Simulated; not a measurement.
# The substitutional impurity Ba_Al in AlN (F-43m) at charge 0, part 2 of 2

Aim: the structure, spin and electronic states of Ba_Al in AlN (F-43m) with charge 0. The model is a cell of 54 host atoms with 1 Al taken out and 1 Ba put in.

Plane-wave PAW DFT, r2SCAN; relaxation and single points of a defect supercell.

So far: The starting structure; Geometry, r2SCAN.

## Step 3: Single point

Level of this step: plane-wave PAW DFT, r2SCAN; single point of a neutral defect supercell on the structure relaxed with r2SCAN; PAW set soft_1.

Defect states can disperse in a cell of this size, so the energy is taken again at a 2×2×2 shifted mesh, on the relaxed structure. This run also reports how far each state near the gap is spread, and the spin density at the nuclei.

The sampling is now a 2×2×2 shifted mesh.

q0_M1.point/input.yaml

```yaml
crystal:
  checkpoint: "../q0_M1.relax.run"
  host: checkpoint
basis:
  ecutwfc: 500
  xc_grid: 2
hamiltonian:
  xc: r2scan
  pseudopotentials: { kind: paw, paw: { folder: soft_1 } }
kpoints:
  mp_grid: { grid: [2, 2, 2], shift: [0.5, 0.5, 0.5] }
magnetization:
  spin_polarized: true
  initial_magnetization: 1
  spin_locking: { lock_magnetization: hard }
scf:
  occupations: { method: fermi_dirac, width: 0.01 }
  max_iter: 60
output:
  forces: true
  eigenvalues: true
  charged_corrections:
    epsilon: 4.64
    static_epsilon: 8.51
    defect_position: [0.333333, 0.666667, 0.666667]
  eigenstates: { localisation: true }
  populations: true
  efg: {}
  band_densities: [{ bands: [v1, v1] }, { bands: [c1, c1] }]
  write_density: true
  write_potential: true
  volumetric_format: npy
  elf: true
checkpoint:
  read: "../q0_M1.relax.run"
  write: "../q0_M1.point.run"
  compress: false
  write_wavefunctions: false
  write_every: 100000
```

The run is started by

```sh
> dft run input.yaml --threads 4 --pin off --max-ram 7536MiB --backend cpu --events-out ev --progress --plain --runs-dir out
```

Numbers of over 12 decimals in the logs are rounded to 6 here.

What it wrote:

```text
[...]
crystal.checkpoint: the structure is that of <dir>, a `relax` run, at its step 10: its result, under r2scan at a charge of 0 e; 54 atoms read, 0 with a starting moment; crystal.structure_sha256 for this input is
Ba: output.efg is read without spin–orbit coupling, which moves field gradients at and beside such atoms by some per cent and up to a factor of two; PAW files take it under magnetization.noncollinear and magnetization.spin_orbit
[...]
Crystal: 54 atoms, lattice volume = 563.102 Å³
Basis set: ecut = 500 eV, 14331 PW (Γ), exchange–correlation on 144×144×144 points (8 copies of the dense FFT grid, shifted against one another)
Bands: 166, of which v1, the nominal top of the filled ones, is band 112 counted from 1 (111 counted from 0)
Symmetry: 1 space group operations
[...]
k-points: 4 of 8 (time reversal used)
[...]
Stability of the state it starts from, as read at its close in the collinear treatment: not read, because the mixer in use, unlike msr1, does not test its closes by its own steps (another_mixer); its run was given moments
Starting moments: Σ|m| = 1 μB on 54 of 54 sites; this step starts from the density that it was given
[...]
SCF iter  11: F=-30483.273816 eV  HF=-30483.273816 eV  |F-HF|=5.49e-10  |Δ(HF+E_count)|=   9.65e-9  Δρ=1.11e-6 (↑9.74e-7 ↓1.11e-6)  dr2=1.69e-8  dr2_τ=1.82e-10  dr2_m=2.39e-10  M=1.000 μB ∫|m|=1.172 μB  ethr=2.87e-11  ⟨swp⟩=7.2  Hψ=5900  notcnv=0
SCF 1 converged in 11 iterations: F = -30483.273816 eV  dr2 = 1.69e-8
[...]
this state was not tested for a lower state beside it, because the mixer in use, unlike msr1, does not test its closes by its own steps (another_mixer; see scf.mixing.algorithm and scf.lower_state_search)
SCF converged after 11 iterations
Magnetization: 1.0000 μB (112.0000 up, 111.0000 down)
Absolute magnetization: 1.1743 μB (∫|ρ↑−ρ↓|, with the PAW one-centre terms)
[...]
Per-site moments (μB) at R_I (Å): [(2.7811124350086362e-5, 0.779009), (-4.329264893747089e-5, 0.780574), (3.06436827160204e-5, 0.779265), [... 51 left out ...]
Free energy (F): -30483.273816 eV
[...]
Internal energy: -30483.273816 eV  (E = F + TS)
E sigma→0 (E₀):  -30483.273816 eV
Fermi energy:    8.927928 (↑ 10.121948, ↓ 8.926179) eV
[...]
--- Forces (eV/Å), atoms counted from 1 ---
  atom   1  Al     0.04055533     0.05013472     0.04995764
  atom   2  N     -0.04304543    -0.03799727    -0.03699035
  [... 15 atoms left out ...]
  atom  18  N     -0.20111388    -0.08095942    -0.07004929
  [... 2 atoms left out ...]
  atom  21  Al    -0.01783431     0.07749008    -0.01568033
  [... 1 atom left out ...]
  atom  23  Al     0.05127558    -0.00091192     0.06311424
  [... 6 atoms left out ...]
  atom  30  N      0.06903618    -0.11600677    -0.26164246
  atom  31  Al     0.05051885     0.06213364    -0.00025225
  [... 2 atoms left out ...]
  atom  34  N      0.07370559    -0.26832639    -0.12150163
  atom  35  Ba     0.13474985     0.29091145     0.27943874
  atom  36  N     -0.09504435    -0.08571425    -0.08639137
  [... 14 atoms left out ...]
  atom  51  Al     0.01788677     0.00013313     0.04509602
  [... 1 atom left out ...]
  atom  53  Al    -0.01964221     0.05019967     0.05093446
  [... 1 atom left out ...]
  max |Σ_I F_I| component: 3.55e-2 eV/Å
--- PAW observables at the nuclei: V_zz in 10²¹ V/m², potentials from the cell's mean, atoms counted from 1 ---
  [... 34 lines on atoms farther from the defect left out ...]
  atom  18  N  V_zz =    +4.980856   η = 0.0946   by run symmetry: allowed
            electrostatic potential = -517.039392 V   contact ρ = 1413.994048 e/Å³   contact ρ_s (e/Å³): all electrons +0.645334, valence +1.320239
  [... 4 lines on atoms farther from the defect left out ...]
  atom  21  Al V_zz =    +1.348547   η = 0.5977   by run symmetry: allowed
[...]
atom  23  Al V_zz =    +1.370334   η = 0.5566   by run symmetry: allowed
[...]
atom  30  N  V_zz =    -3.124532   η = 0.0287   by run symmetry: allowed
[...]
atom  31  Al V_zz =    +1.367947   η = 0.5662   by run symmetry: allowed
[...]
atom  34  N  V_zz =    -3.107894   η = 0.0295   by run symmetry: allowed
[...]
atom  35  Ba V_zz =    +8.662043   η = 0.5504   by run symmetry: allowed
[...]
atom  36  N  V_zz =    -3.153034   η = 0.0165   by run symmetry: allowed
[...]
atom  51  Al V_zz =    -1.584284   η = 0.5311   by run symmetry: allowed
[...]
atom  53  Al V_zz =    -1.584088   η = 0.5648   by run symmetry: allowed
[...]
--- Band table (eV; the first three rows and the last of 8) ---
[...]
[... further k-points left out ...]
--- Löwdin populations: 54 sites ---
  site symbol       q [e]    m [muB]
     0     Al      1.8887     0.0002
     1      N      6.0436    -0.0000
  [... 15 atoms left out ...]
    17      N      5.9485     0.6235
  [... 2 atoms left out ...]
    20     Al      1.9340    -0.0001
  [... 1 atom left out ...]
    22     Al      1.9290     0.0004
  [... 6 atoms left out ...]
    29      N      6.1780     0.0773
    30     Al      1.9288     0.0005
  [... 2 atoms left out ...]
    33      N      6.1770     0.0805
    34     Ba      7.7380     0.0743
    35      N      6.1852     0.0379
  [... 14 atoms left out ...]
    50     Al      1.9184    -0.0040
  [... 1 atom left out ...]
    52     Al      1.9170    -0.0020
  [... 1 atom left out ...]
  spilling = 0.009391 (of n_electrons = 223.000000)
--- Band densities, each state counted as filled ---
  window                                       electrons  max residual (eV)  cut levels
  bands: [v1, v1]                    1.000000 + 1.000000             2.7e-4           0
  bands: [c1, c1]                    1.000000 + 1.000000             1.8e-4           0
```

It took 2 min on 4 threads of Arm Neoverse V1, shared host; peak memory 3 GiB; 7.9 min of CPU time.

Under r2SCAN at a 2×2×2 shifted mesh the largest force component on this structure is 0.29 eV/Å, so it isn't at rest in these settings.

States next to the filling edge at the first k-point, on the run's own zero (eigenstates.tsv). The participation number counts the atoms that a state is spread over, of 54; bands count from 0.

| spin | band | energy (eV) | occupation | participation | largest share on | share |
| --- | --- | --- | --- | --- | --- | --- |
| down | 105 | 6.959 | 1.00 | 16.7 | N50 | 0.12 |
| down | 106 | 7.077 | 1.00 | 26.6 | N36 | 0.09 |
| down | 107 | 7.085 | 1.00 | 31.8 | N36 | 0.07 |
| down | 108 | 7.437 | 1.00 | 6.8 | N30 | 0.22 |
| down | 109 | 8.260 | 1.00 | 4.1 | N36 | 0.47 |
| down | 110 | 8.285 | 1.00 | 5.2 | N34 | 0.30 |
| down | 111 | 9.349 | 0.00 | 4.4 | N18 | 0.43 |
| down | 112 | 12.233 | 0.00 | 47.5 | Al9 | 0.04 |
| down | 113 | 12.366 | 0.00 | 47.0 | Al9 | 0.04 |
| down | 114 | 12.389 | 0.00 | 47.3 | Al9 | 0.04 |
| down | 115 | 12.463 | 0.00 | 50.9 | Ba35 | 0.03 |
| up | 106 | 6.905 | 1.00 | 27.1 | N36 | 0.08 |
| up | 107 | 7.055 | 1.00 | 26.1 | N36 | 0.09 |
| up | 108 | 7.061 | 1.00 | 31.1 | N36 | 0.06 |
| up | 109 | 8.004 | 1.00 | 5.1 | N36 | 0.40 |
| up | 110 | 8.127 | 1.00 | 5.3 | N34 | 0.29 |
| up | 111 | 8.387 | 1.00 | 8.6 | N36 | 0.18 |
| up | 112 | 12.219 | 0.00 | 47.4 | Al9 | 0.04 |
| up | 113 | 12.344 | 0.00 | 46.7 | Al9 | 0.03 |
| up | 114 | 12.383 | 0.00 | 47.3 | Al9 | 0.04 |
| up | 115 | 12.436 | 0.00 | 51.0 | Ba35 | 0.03 |
| up | 116 | 13.049 | 0.00 | 44.4 | Ba35 | 0.06 |

Under r2SCAN at the first k-point of a 2×2×2 shifted mesh, the highest filled state is spin up, spread over 9 of 54 atoms, and the lowest empty one, 0.96 eV above it, is spin down, spread over 4 of 54 atoms.

Valence electrons by atom (Löwdin), nearest atoms first, with the excess over far atoms of the same element, which can also hold differences between inequivalent host sites (the log counts sites from 0):

| atom | distance from the centre (Å) | electrons | excess |
| --- | --- | --- | --- |
| Ba35 | 0.27 | 7.738 | - |
| N36 | 2.18 | 6.185 | 0.133 |
| N34 | 2.24 | 6.177 | 0.125 |
| N30 | 2.24 | 6.178 | 0.126 |
| N18 | 2.52 | 5.949 | -0.103 |
| Al53 | 3.10 | 1.917 | 0.034 |
| Al23 | 3.11 | 1.929 | 0.046 |
| Al31 | 3.12 | 1.929 | 0.046 |

The largest moments in the atoms' spheres: N18 0.45, Ba35 0.07, N34 0.06, N30 0.06, N50 0.04, N42 0.04 μB.

Isotropic hyperfine couplings from the contact spin densities (Fermi contact term with core polarisation, no dipolar part), the largest:

| atom | isotope | distance from the centre (Å) | contact spin density (e/Å³) | A (MHz) |
| --- | --- | --- | --- | --- |
| N18 | 14N | 2.52 | 0.645 | 30.9 |
| Al17 | 27Al | 3.23 | -0.0819 | -14.2 |
| Al5 | 27Al | 3.22 | -0.0758 | -13.1 |
| Al13 | 27Al | 3.22 | -0.0749 | -12.9 |
| Al53 | 27Al | 3.10 | 0.0285 | 4.9 |
| Al47 | 27Al | 3.14 | 0.0253 | 4.4 |
| Al51 | 27Al | 3.13 | 0.0250 | 4.3 |
| N34 | 14N | 2.24 | 0.0881 | 4.2 |
| N30 | 14N | 2.24 | 0.0843 | 4.0 |
| Ba35 | 137Ba | 0.27 | -0.0493 | -3.6 |

Spin density in the ac plane at fractional y = 0.667, through the centre, with atoms of Al and Ba within 0.45 Å of it.

Ten even steps from '0' (-0.008 e/Å³) to '9' (0.082 e/Å³), each cell a mean:
```
00000000000000000000000000
00000000000000000000000000
00100011100000000000000110
02310111111000001110100010
03630122111111001111110000
02540032001111100111111000
00220032111101110111011100
00110131146310000001001110
00000121159620000000000000
00000111137631000000000000
00000011002211000000000000
00000011100000000000000000
00000001111110000000000000
00000000011221100000000000
00000000000111110000000000
00000000000001100000000000
00000000000000000000000000
00000000000000000111000000
00000000000000001111100000
00000000001110001111100000
00000000000010000111000000
00000000000000000000111110
00000000001110000000111110
00000000000110000000111000
```
Columns run along a (9.3 Å), rows up along c (9.3 Å). Atoms in or near the plane, at fractional coordinates: Al at (0.99, 0.02), Al at (0.00, 0.33), Al at (0.98, 0.67), Al at (0.34, 0.00), Al at (0.34, 0.32), Ba at (0.30, 0.67), Al at (0.66, 0.00), Al at (0.67, 0.33), Al at (0.67, 0.67).

Valence density in the ac plane at fractional y = 0.667, through the centre, with atoms of Al and Ba within 0.45 Å of it. It is the smooth field of the valence electrons, not physical close to the nuclei.

Ten even steps from '_' (0.1 e/Å³) to '@' (1.4 e/Å³), each cell a mean:
```
________________________....________________________
....______________......____________..__________....
--::..____________::----::________..::::..______..::
====::............::==++==::..____::==++==::____..::
====--::::==++==::::--**##==::..__::==%%%%++::....::
::--::::--##@@@@##==::==**++--..__..--##@@##==..__..
........--%%%%**##%%==::------..____..--++++==::____
____....::##%%====####::........______..::::::..____
________..--%%%%**##@@==..________________......____
......____..--##%%@@%%==..__________....____________
::--::..______::==++++--..________..::::::..______..
::++++==::______..::::::..________..--++++::..____..
::++%%%%==::______..--==--::..____..==##@@**::..__..
..==##@@##--..____..--****==::..__..--**@@%%==::____
__::==++++--::____..--++##**--..____..--++**==::..__
____..::::::..______..--====--..______..::::::::____
________....__________....::::..__________......____
__..________________________________________________
::::::..________..::--::..________..::--::..______..
::==++==..______..--++++--..______::==++==::..____..
::++%%%%==..____..--##@@**--..____::==%%%%++::..__..
::==%%@@##--..__..::++@@%%++::..__..--##@@##==::____
__::==**++--::____..--++**++--..____..--++++==::____
____..::::::..________::::::::..______..::::::..____
```
Columns run along a (9.3 Å), rows up along c (9.3 Å). Atoms in or near the plane, at fractional coordinates: Al at (0.99, 0.02), Al at (0.00, 0.33), Al at (0.98, 0.67), Al at (0.34, 0.00), Al at (0.34, 0.32), Ba at (0.30, 0.67), Al at (0.66, 0.00), Al at (0.67, 0.33), Al at (0.67, 0.67).

ELF in the ac plane at fractional y = 0.667, through the centre, with atoms of Al and Ba within 0.45 Å of it. It is the smooth field of the valence electrons, not physical close to the nuclei.

Ten even steps from '0' (0.02) to '9' (0.86), each cell a mean:
```
00145531000134420000233210
53111111123321111232110125
98510001378873103788730147
98622552269997413799973147
98624898437999732699997327
88624899853799951489999513
36524851475379940058999600
01214960049436740004788600
00012895149821320000245400
23321389889830011233211111
88863125666420013688741014
89997311123332113799985115
89999731246777513799998513
69999961268999831489999721
16999971038999950058999820
11588861003888860004788720
00134430000367740000245410
23221111121123321122211111
78863002688741002688741014
89997312689985203799985215
89999732589998512799998414
69999951389999831599999611
17999971028999940059999700
01688861002688830104787500
```
Columns run along a (9.3 Å), rows up along c (9.3 Å). Atoms in or near the plane, at fractional coordinates: Al at (0.99, 0.02), Al at (0.00, 0.33), Al at (0.98, 0.67), Al at (0.34, 0.00), Al at (0.34, 0.32), Ba at (0.30, 0.67), Al at (0.66, 0.00), Al at (0.67, 0.33), Al at (0.67, 0.67).

From the caveats of place-levels on the r2SCAN run of this state at a 2×2×2 shifted mesh, each cut to its opening words:

- charge 0 (1 μB): its alignment with the host at atomic sites is doubtful: the mean over the far sites moves by +0.3267 eV from their farther parts to their nearer, more than [...]
- charge 0 (1 μB): its sublattices stand up to 0.0043 Å off the host's, which by the two runs' forces adds about -0.01 eV to its energy against the host's, and moves the band [...]
- charge 0 (1 μB): flagged: stability check not made

## Step 4: What came out

```
charge                                                                 : 0
total moment                                                           : 1.00 μB, locked in the input
energy gained in the first finished relaxation of this state as set up : 11.20 eV, from the randomly displaced start
largest displacement from the ideal sites                              : 0.62 Å
neighbours of Ba35                                                     : N 2.26, N 2.31, N 2.31, N 2.36, Al 2.98, Al 3.04, Al 3.04, Al 3.09, Al 3.10 Å
move of Ba35 off its site                                              : 0.27 Å
highest filled state at the first k-point                              : spin up, spread over 9 of 54 atoms
lowest empty state at the first k-point                                : 0.96 eV above it, spin down, spread over 4 of 54 atoms
largest moment in an atom's sphere                                     : 0.45 μB on N18
```

What this shows: At charge 0 the cell relaxes by 11.20 eV from its start (a figure that depends in part on that start) in its first finished relaxation; after the last one (r2SCAN) atoms stand up to 0.62 Å from the ideal sites; at the first k-point the highest filled state is spread over 9 of 54 atoms and the lowest empty one lies 0.96 eV above it. place-levels (r2SCAN) holds charge 0 at 1 μB, and puts (+1/0) at 1.06 eV and (0/−1) at 1.99 eV above the valence top, with a gap of 3.92 eV. The energy fell by 11.198 eV from the randomly displaced start; against the sites as typed, N18 ends farthest off, by 0.62 Å, once the mean shift is taken out. Keep in mind: r2SCAN makes the gap too small and tends to spread out bound carriers; spin–orbit coupling, which can matter with heavy atoms, is left out; force components of up to 0.29 eV/Å remain in a run at the final settings.

[Logs are printed without paths, hosts, clocks, repeated set-up lines and the standing remarks that a program may print on its own settings, such as how far it seeks lower states.]

[Hosts, paths, dates, database ids (printed as entryN), source tags and the programs' standing remarks are cut or masked in the printed files.]

[A defect's name tells the site on which it was built; relaxed atoms can leave that site.]

[For some hosts the program warned that the k-mesh of the response run may be too coarse for force constants and the static dielectric constant; such warnings are not shown here.]
